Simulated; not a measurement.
# Polarisability and absorbance of two-dimensional ZnCl2 (model structure), part 2 of 2

Aim: how much light one layer of ZnCl2 (model structure) absorbs, and at which energies. The cell was made here by substitution or stacking, whether or not such a phase is known.

DFT, PBE, plane-wave PAW, default files, scalar-relativistic, independent-particle optical response without local fields.

So far: Starting point; Relaxation.

### Step 3. Ground state and bands

First the ground state: is it a metal or has it a gap?

This step: DFT, PBE, plane-wave PAW, default files, scalar-relativistic, ground state.

The cell differs from the one that the last finished run ended in (c 29.221 → 17.740 Å).

File input.yaml:

```yaml
crystal:
  lattice:
    - [3.6011712453, 0.0046541431, 0.0]
    - [1.7925779798, 3.1208324033, 0.0]
    - [0.0, 0.0, 17.74]
  atoms:
    - { symbol: Zn, position: [0.6671709133, 0.6654930167, 0.5] }
    - { symbol: Cl, position: [-7.529e-06, -0.0011633235, 0.577104695] }
    - { symbol: Cl, position: [0.3343493557, 0.3321493568, 0.422895305] }
kpoints:
  mp_grid: { grid: [9, 9, 1] }
  band_path:
    path:
      - [0.0, 0.0, 0.0]
      - [0.0, -0.5, 0.0]
      - [-0.33371149, -0.66668673, 0.0]
      - [-0.5, -0.5, 0.0]
      - [-0.66628851, -0.33331327, 0.0]
      - [-0.5, 0.0, 0.0]
      - [0.0, 0.0, 0.0]
    npoints: 10
scf:
  occupations: { method: fermi_dirac, width: 0.05 }
  n_extra_bands: 7
hamiltonian:
  xc: pbe
  pseudopotentials: { kind: paw }
output:
  forces: true
  stress: true
  populations: true
  write_bands: true
  write_density: true
  write_potential: true
  elf: true
  volumetric_format: npy
```

Command:

```bash
$ dft run input.yaml --threads 4 --pin off --max-ram 8192MiB --backend cpu --events-out ev --progress --plain --runs-dir out
```

Numbers of over 12 decimals in the logs are rounded to 6 here.

Log:

```text
[...]
Crystal: 3 atoms, lattice volume = 199.226 Å³
Basis set: ecut = 420 eV, 3871 PW (Γ), exchange–correlation on 50×50×240 points (8 copies of the dense FFT grid, shifted against one another)
Bands: 20, of which v1, the nominal top of the filled ones, is band 13 counted from 1 (12 counted from 0)
Symmetry: 2 space group operations
[...]
k-points: 41 of 81
[...]
SCF iter   1: F=—  HF=-5481.284694 eV  |F-HF|=—  |Δ(HF+E_count)|=         —  Δρ=8.27e-4  dr2=1.32e-3  ethr=1.77e-3  ⟨swp⟩=7.5  Hψ=5111  notcnv=0  defer=24
[...]
SCF iter   8: F=-5481.287432 eV  HF=-5481.287432 eV  |F-HF|=6.29e-8  |Δ(HF+E_count)|=   1.87e-7  Δρ=3.78e-6  dr2=7.70e-8  ethr=3.85e-10  ⟨swp⟩=16.9  Hψ=7181  notcnv=0
SCF 1 converged in 8 iterations: F = -5481.287432 eV  dr2 = 7.70e-8
[...]
NSCF: frozen V_eff on 61 k-points
SCF converged after 8 iterations
Free energy (F): -5481.287432 eV
[...]
Internal energy: -5481.287432 eV  (E = F + TS)
E sigma→0 (E₀):  -5481.287432 eV
Fermi energy:    -2.087892 eV
[...]
--- Forces (eV/Å), atoms counted from 1 ---
  atom   1  Zn     0.00000000     0.00000000     0.00000000
  atom   2  Cl     0.00157072     0.00001737     0.00021964
  atom   3  Cl    -0.00157072    -0.00001737    -0.00021964
  max |Σ_I F_I| component: 0.00e0 eV/Å
--- Stress (GPa, compression-positive) ---
        0.000740       0.005516       0.003457
        0.005516       0.001514       0.000036
        0.003457       0.000036       0.000649
  P = ⅓ Tr σ = 0.0010 GPa (0.010 kbar)
--- Band table (eV; the first three rows and the last of 41) ---
  k-point 0: bands = [... 9 lower, -4.8082, -4.8056, -4.4034, -4.3971, 0.0795, 2.1442, 3.2148, 3.2660, ... 3 higher]
  k-point 1: bands = [... 9 lower, -5.0132, -4.9708, -4.6992, -4.3892, 0.4464, 2.6082, 3.2842, 3.4318, ... 3 higher]
  k-point 2: bands = [... 9 lower, -5.3284, -5.3219, -4.8716, -4.4087, 0.8896, 2.9249, 3.7570, 3.9650, ... 3 higher]
  k-point 40: bands = [... 9 lower, -6.1830, -5.8649, -4.6642, -4.6390, 0.5177, 3.4402, 4.8703, 5.1511, ... 3 higher]
--- Löwdin populations: 3 sites ---
  site symbol       q [e]
     0     Zn     10.6674
     1     Cl      7.5686
     2     Cl      7.5686
  spilling = 0.007515 (of n_electrons = 26.000000)
```

Run time: 2.4 s. Hardware: 4 threads of Intel Xeon 6975P-C (Granite Rapids), shared host; peak memory 0.6 GiB; 8.8 s of CPU time.

In the SCF lines HF is the Harris–Foulkes energy and dr2 the Hartree energy of the density residual, in eV; the loop may stop once dr2 is under the threshold and the program's other checks hold. Hψ counts applications of the Hamiltonian.

Numbers from this step:

- free energy: -5481.2874 eV
- Fermi energy: -2.088 eV
- gap by band count: 4.466 eV
- electrons: 26
- symmetry operations: 2
- gap on the k-mesh: 4.466 eV
- gap on the path: 4.467 eV
- least direct gap on the path: 4.477 eV

There is a gap, 4.47 eV on the path, so no carriers' term is needed.

Electronic bands along the path, in eV, zero at the Fermi level; v1 is the highest filled band, c1 the lowest empty one:

```
  point     v4     v3     v2     v1    c1    c2    c3    c4
      Γ  -2.72  -2.72  -2.32  -2.31  2.17  4.23  5.30  5.35
halfway  -3.38  -3.33  -2.75  -2.33  2.98  5.03  6.03  6.22
      Y  -3.85  -3.74  -2.57  -2.40  2.37  5.13  6.81  7.11
halfway  -4.32  -3.86  -2.71  -2.55  2.81  5.92  6.89  7.42
      H  -4.71  -4.36  -2.69  -2.69  3.10  6.64  6.65  8.01
halfway  -4.32  -3.87  -2.71  -2.55  2.81  5.92  6.89  7.42
      C  -3.86  -3.74  -2.57  -2.41  2.37  5.12  6.80  7.12
halfway  -4.32  -3.87  -2.71  -2.55  2.81  5.92  6.89  7.42
     H1  -4.71  -4.36  -2.69  -2.69  3.10  6.64  6.65  8.01
halfway  -4.31  -3.86  -2.70  -2.55  2.81  5.93  6.89  7.41
      X  -3.85  -3.74  -2.57  -2.40  2.37  5.13  6.81  7.10
halfway  -3.38  -3.33  -2.75  -2.33  2.98  5.03  6.03  6.22
      Γ  -2.72  -2.72  -2.32  -2.31  2.17  4.23  5.30  5.35
```

ELF in the ca plane at fractional y = 0.332, with atoms of Cl within 0.2 Å of it. It is the smooth field of the valence electrons, not physical close to the nuclei.

Values, 5 rows by 16 columns, each cell a mean:
```
0.00 0.00 0.00 0.00 0.00 0.02 0.11 0.12 0.29 0.76 0.37 0.02 0.00 0.00 0.00 0.00
0.00 0.00 0.00 0.00 0.01 0.17 0.51 0.33 0.23 0.60 0.24 0.01 0.00 0.00 0.00 0.00
0.00 0.00 0.00 0.00 0.05 0.53 0.81 0.71 0.10 0.10 0.03 0.00 0.00 0.00 0.00 0.00
0.00 0.00 0.00 0.00 0.06 0.59 0.73 0.72 0.10 0.02 0.01 0.00 0.00 0.00 0.00 0.00
0.00 0.00 0.00 0.00 0.02 0.34 0.76 0.53 0.16 0.38 0.13 0.01 0.00 0.00 0.00 0.00
```
Atoms in or near the plane, at fractional coordinates: Cl at (0.42, 0.33).

Valence density in the ca plane at fractional y = 0.332, with atoms of Cl within 0.2 Å of it. It is the smooth field of the valence electrons, not physical close to the nuclei.

Values in e/Å³, 5 rows by 16 columns, each cell a mean:
```
0.0 0.0 0.0 0.0 0.0 0.0 0.1 0.1 0.3 0.4 0.0 0.0 0.0 0.0 0.0 0.0
0.0 0.0 0.0 0.0 0.0 0.0 0.2 0.2 0.2 0.2 0.0 0.0 0.0 0.0 0.0 0.0
0.0 0.0 0.0 0.0 0.0 0.1 1.1 0.9 0.1 0.0 0.0 0.0 0.0 0.0 0.0 0.0
0.0 0.0 0.0 0.0 0.0 0.1 1.1 1.0 0.1 0.0 0.0 0.0 0.0 0.0 0.0 0.0
0.0 0.0 0.0 0.0 0.0 0.0 0.5 0.4 0.1 0.1 0.0 0.0 0.0 0.0 0.0 0.0
```
Atoms in or near the plane, at fractional coordinates: Cl at (0.42, 0.33).

### Step 4. Spectrum

With the density converged, the vertical transitions are summed over the zone.

This step: DFT, PBE, plane-wave PAW, default files, scalar-relativistic, independent-particle optical response without local fields.

input.yaml, the sections that differ from step 3:

```yaml
kpoints:
  mp_grid: { grid: [9, 9, 1] }
scf:
  occupations: { method: fixed }
output:
  optics:
    e_range: [0, 15]
    de: 0.05
    sigma: 0.1
    nscf_kmesh: { grid: [16, 16, 1] }
    bands: { spectra_wanted_up_to: 15 }
# crystal, hamiltonian: as in step 3
```

Log:

```text
[...]
Crystal: 3 atoms, lattice volume = 199.226 Å³
Basis set: ecut = 420 eV, 3871 PW (Γ)
Bands: 17, of which v1, the nominal top of the filled ones, is band 13 counted from 1 (12 counted from 0)
Symmetry: 2 space group operations
[...]
k-points: 41 of 81
[...]
SCF iter   1: F=—  HF=-5481.285871 eV  |F-HF|=—  |Δ(HF+E_count)|=         —  Δρ=8.59e-4  dr2=9.04e-4  ethr=1.77e-3  ⟨swp⟩=5.7  Hψ=3781  notcnv=0  defer=68
[...]
SCF iter  10: F=-5481.287468 eV  HF=-5481.287468 eV  |F-HF|=3.64e-12  |Δ(HF+E_count)|=  1.09e-11  Δρ=1.41e-8  dr2=9.47e-13  ethr=1.00e-12  ⟨swp⟩=10.8  Hψ=3684  notcnv=0
SCF 1 converged in 10 iterations: F = -5481.287468 eV  dr2 = 9.47e-13
[...]
output.optics: what the bands over the 46 summed would add to eps1, eps2 and the energy-loss function is held between a lower and an upper bound (8 Lanczos steps). eps1, eps2 and their loss function (loss_summed_bands) are given on every row as the summed bands alone make them. Along an axis, on a row where the two bounds hold the loss function to about 1 % of the greater of itself and 0.5 % of |1/eps|, its cell (loss_completed) is given, with the completed eps1 and eps2 that it is formed of (a cell that is left empty reads nan in the table and null in the record). The two bounds hold it so along every axis on all 301 rows up to 15.000 eV. [rest of the remark cut]
SCF converged after 10 iterations
Free energy (F): -5481.287468 eV
[...]
Internal energy: -5481.287468 eV  (E = F + TS)
E sigma→0 (E₀):  -5481.287468 eV
Fermi energy:    -4.386364 eV
[...]
--- Band table (eV; the first three rows and the last of 41) ---
  k-point 0: bands = [... 9 lower, -4.8081, -4.8055, -4.4033, -4.3970, 0.0797, 2.1445, 3.2095, 3.2686]
  k-point 1: bands = [... 9 lower, -5.0131, -4.9707, -4.6991, -4.3891, 0.4466, 2.6086, 3.2816, 3.4343]
  k-point 2: bands = [... 9 lower, -5.3284, -5.3218, -4.8716, -4.4086, 0.8898, 2.9254, 3.7574, 3.9653]
  k-point 40: bands = [... 9 lower, -6.1829, -5.8649, -4.6641, -4.6389, 0.5178, 3.4403, 4.8705, 5.1514]
```

Elapsed: 22 s, on 4 threads; peak memory 1.9 GiB.

This step gave:

| Property | Result |
| --- | --- |
| static polarisability along x | 1.439 Å |
| onset (0.5 % absorbance, or the direct gap if higher) | 4.775 eV |
| strongest absorbance peak | 7.564 eV |
| peak absorbance | 20.27 % |
| least direct gap on the mesh | 4.477 eV |
| bands summed | 46 |
| spectra valid up to | 19.91 eV |
| program's estimate of the k-sum error in Im epsilon | 0.07 % |
| electrons in the f-sum | 13.62 |

The absorbance of the free sheet, E ∥ x or y has structure finer than the step of the table below, so its rows give means over 0.5 eV, whole bins alone (the curve runs from 0 to 15 eV). Peaks (eV: height): 6.30: 17.3, 7.55: 20.2, 9.25: 14.8, 10.25: 16.4, 11.25: 15.1, 12.70: 10.5.

Absorbance of the free sheet, E ∥ x or y against photon energy; means over each step:

| photon energy (eV) | absorbance of the free sheet, E ∥ x or y (%) |
| --- | --- |
| 4.0 | 0 |
| 4.5 | 0.102 |
| 5.0 | 2.32 |
| 5.5 | 3.56 |
| 6.0 | 5.24 |
| 6.5 | 12.3 |
| 7.0 | 8.54 |
| 7.5 | 16.3 |
| 8.0 | 11.4 |
| 8.5 | 6.80 |
| 9.0 | 9.60 |
| 9.5 | 10.9 |
| 10.0 | 12.7 |
| 10.5 | 13.2 |
| 11.0 | 11.1 |
| 11.5 | 12.0 |
| 12.0 | 7.90 |
| 12.5 | 9.33 |
| 13.0 | 7.69 |
| 13.5 | 8.15 |
| 14.0 | 5.45 |
| 14.5 | 6.37 |

The Im polarisability per area, E ∥ x or y has structure finer than the step of the table below, so its rows give means over 0.5 eV, whole bins alone (the curve runs from 0 to 15 eV). Peaks (eV: height): 6.30: 5.28, 7.55: 5.36, 9.25: 2.96, 10.25: 3.04, 11.25: 2.50.

Table of Im polarisability per area, E ∥ x or y by photon energy; means over each step:

| photon energy (eV) | Im polarisability per area, E ∥ x or y (Å) |
| --- | --- |
| 4.0 | 0 |
| 4.5 | 0.0345 |
| 5.0 | 0.743 |
| 5.5 | 1.06 |
| 6.0 | 1.48 |
| 6.5 | 3.46 |
| 7.0 | 2.11 |
| 7.5 | 4.15 |
| 8.0 | 2.59 |
| 8.5 | 1.35 |
| 9.0 | 1.87 |
| 9.5 | 2.05 |
| 10.0 | 2.31 |
| 10.5 | 2.29 |
| 11.0 | 1.80 |
| 11.5 | 1.89 |
| 12.0 | 1.13 |
| 12.5 | 1.30 |
| 13.0 | 1.01 |
| 13.5 | 1.04 |
| 14.0 | 0.649 |
| 14.5 | 0.738 |

Re polarisability per area, E ∥ x or y against photon energy:

photon energy (eV), Re polarisability per area, E ∥ x or y (Å) and a bar from the least value:
```
      0.0       1.44 ##################
      0.5       1.44 ##################
      1.0       1.46 ##################
      1.5       1.49 ##################
      2.0       1.54 ##################
      2.5       1.60 ###################
      3.0       1.69 ###################
      3.5       1.82 ####################
      4.0       2.02 #####################
      4.5       2.41 #######################
      5.0       2.91 ##########################
      5.5       2.70 #########################
      6.0       3.60 ##############################
      6.5       1.09 ################
      7.0       1.63 ###################
      7.5       2.24 ######################
      8.0      -1.61 
      8.5       0.30 ###########
      9.0       0.89 ##############
      9.5      -0.11 #########
     10.0       0.74 ##############
     10.5      -0.59 ######
     11.0      -0.30 ########
     11.5      -1.05 ###
     12.0      -1.05 ###
     12.5      -0.65 ######
     13.0      -0.83 ####
     13.5      -0.85 ####
     14.0      -0.83 #####
     14.5      -0.58 ######
     15.0      -0.89 ####
```

### Step 5. Static response with local fields

Perturbation theory gives the static response with local fields and the functional's kernel, and it needs no empty bands.

This step: DFT, PBE, plane-wave PAW, default files, scalar-relativistic, static field response by perturbation theory with local fields.

input.yaml, the sections that differ from step 4:

```yaml
crystal:
  lattice:
    - [3.6011712453, 0.0046541431, 0.0]
    - [1.7925779798, 3.1208324033, 0.0]
    - [0.0, 0.0, 17.74]
  atoms:
    - { symbol: Zn, position: [0.6671709133, 0.6654930167, 0.5] }
    - { symbol: Cl, position: [-7.529e-06, -0.0011633235, 0.577104695] }
    - { symbol: Cl, position: [0.3343493557, 0.3321493568, 0.422895305] }
  periodic: [true, true, false]
dielectric: {}
# kpoints, scf, hamiltonian: as in step 4
# output: removed
```

Log:

```text
[...]
Warning: crystal.symmetry: narrowed to the stabiliser of the run's FFT grids — unitary ops 2 → 1. A dielectric: run reduces its k-points by its symmetry operations and, unless it solves one direction alone, fills in the field directions that it does not solve by them, which is exact only for operations that map its FFT grids onto themselves: under any other, a row that it fills in would bear another direction's share of the grids' error, or an atom's Born charges a like atom's. Excluded: 1 operation. The run can therefore solve more perturbations, solve them on more k-points, or both, and cost more. [rest of the remark cut]
[...]
Crystal: 3 atoms, lattice volume = 328.726 Å³
Basis set: ecut = 420 eV, 6357 PW (Γ), exchange–correlation on 50×50×400 points (8 copies of the dense FFT grid, shifted against one another)
Bands: 17, of which v1, the nominal top of the filled ones, is band 13 counted from 1 (12 counted from 0)
Symmetry: 2 space group operations
k-points: 41 of 81 (irreducible under 1 space group operation, time reversal used)
[...]
SCF iter   1: F=—  HF=-5481.286367 eV  |F-HF|=—  |Δ(HF+E_count)|=         —  Δρ=6.22e-4  dr2=7.82e-4  ethr=1.77e-3  ⟨swp⟩=7.3  Hψ=4559  notcnv=0  defer=81
[...]
SCF iter   9: F=-5481.287433 eV  HF=-5481.287433 eV  |F-HF|=9.73e-11  |Δ(HF+E_count)|=   1.77e-9  Δρ=8.04e-8  dr2=1.24e-11  ethr=1.00e-12  ⟨swp⟩=18.3  Hψ=5589  notcnv=0
SCF 1 converged in 9 iterations: F = -5481.287433 eV  dr2 = 1.24e-11
[...]
DFPT response loops at Γ: preconditioner auto → none (the input reference at scf.mixing.eps_inf says where Resta's filter doesn't serve); β = 0.50; Broyden in place of MSR1
SCF converged after 9 iterations
Free energy (F): -5481.287433 eV
[...]
Internal energy: -5481.287433 eV  (E = F + TS)
E sigma→0 (E₀):  -5481.287433 eV
Fermi energy:    -7.884754 eV
[...]
--- Band table (eV; the first three rows and the last of 41) ---
  k-point 0: bands = [... 9 lower, -8.3065, -8.3039, -7.9017, -7.8954, -3.4187, -1.3544 (-1.3544°), -0.3006, -0.2129]
  k-point 1: bands = [... 9 lower, -8.5115, -8.4691, -8.1975, -7.8875, -3.0518, -0.8912 (-0.8912°), -0.1675, -0.1269]
  k-point 2: bands = [... 9 lower, -8.8267, -8.8202, -8.3700, -7.9070, -2.6086, -0.5725 (-0.5726°), 0.2535, 0.4591]
  k-point 40: bands = [... 9 lower, -9.6813, -9.3632, -8.1625, -8.1373, -2.9806, -0.0581, 1.3720, 1.6526]
  ° read free of the cell's end (the report's vacuum.weakly_bound_levels)
--- Dielectric response (ions clamped): 3 representative field directions + reference, on 41 of 81 k-points (Σ response iterations 24) ---
  ε∞ (high-frequency dielectric tensor):
        1.557261     0.000175     0.000040
        0.000175     1.557269    -0.000002
        0.000040    -0.000002     1.135644
  α∞ (the layer's polarisability for a field applied outside it; Å, Gaussian; ε∞ is over the cell's 29.271 Å):
        1.298051     0.000409     0.000092
        0.000409     1.298068    -0.000004
        0.000093    -0.000005     0.315960
  Born effective charges Z* (e; rows j = field, columns β = displacement):
    site 0:
         2.68347    0.00011   -0.00011
         0.00011    2.68342   -0.00001
         0.00022   -0.00001    0.48459
    site 1:
        -1.34173   -0.00005    0.00006
        -0.00005   -1.34171    0.00001
        -0.00011    0.00001   -0.24229
    site 2:
        -1.34173   -0.00005    0.00006
        -0.00005   -1.34171    0.00001
        -0.00011    0.00001   -0.24229
  Z* charge neutrality: 2.410e-5 e pre-enforcement
  k-mesh period / interband length: 32.4 Å / 1.46 Å = 22.15 at k = (0.0000, 0.0000, 0.0000), direct gap 4.477 eV — 14 or more, which is no proof of convergence; an axis of the mesh has one division: compare the results on two meshes, or along an axis of vacuum in a longer cell
```

Wall time 19 s (4 threads); peak memory 1.3 GiB.

This step gave:

| Quantity | Value |
| --- | --- |
| static polarisability along x | 1.298 Å |

Polarisability per area with local fields (Å):

```
1.30 0.00 0.00
0.00 1.30 0.00
0.00 0.00 0.32
```

Diagonal elements. Born, by row:

```csv
atom,Z*xx (e),Z*yy (e),Z*zz (e)
Zn1,2.683,2.683,0.485
Cl2,-1.342,-1.342,-0.242
Cl3,-1.342,-1.342,-0.242
```

The principal values of the polarisability per area with local fields are 0.32, 1.30 and 1.30 Å.

### Step 6. What came out

- gap on the path: 4.47 eV
- least direct gap on the path: 4.48 eV
- static polarisability along x: 1.44 Å
- onset (0.5 % absorbance, or the direct gap if higher): 4.78 eV
- strongest absorbance peak: 7.56 eV
- peak absorbance: 20.3 %
- static polarisability along x (static response with local fields): 1.30 Å

At this level (PBE, independent particles) the ZnCl2 sheet has a static in-plane polarisability of 1.44 Å (1.30 Å with local fields) and absorbs 0.0 % of green light at normal incidence. The gap on the path, 4.47 eV, is indirect by a hair: the least direct gap lies 10 meV higher. In the base run the highest peak of the absorbance is 20.3 % of normally incident light, at 7.56 eV (E ∥ x, up to 15 eV). With local fields and the functional's kernel the static response is 1.30 against 1.44 for independent particles (-10 %). In the base spectrum excitons and phonon-assisted transitions are missing, and so are local fields; PBE gaps are as a rule too small, which pulls the onset down and the polarisability up. In the base run ε includes the program's bounded estimate of what the bands above those summed add. In the base run the cell is 17.7 Å high, and the in-plane polarisability is (ε − 1) times that height over 4π; a run in another cell uses its own height.

[Logs are printed without paths, hosts, clocks, repeated set-up lines and the standing remarks that a program may print on its own settings, such as how far it seeks lower states.]

[Hosts, paths, dates, database ids (printed as entryN), source tags and the programs' standing remarks are cut or masked in the printed files.]
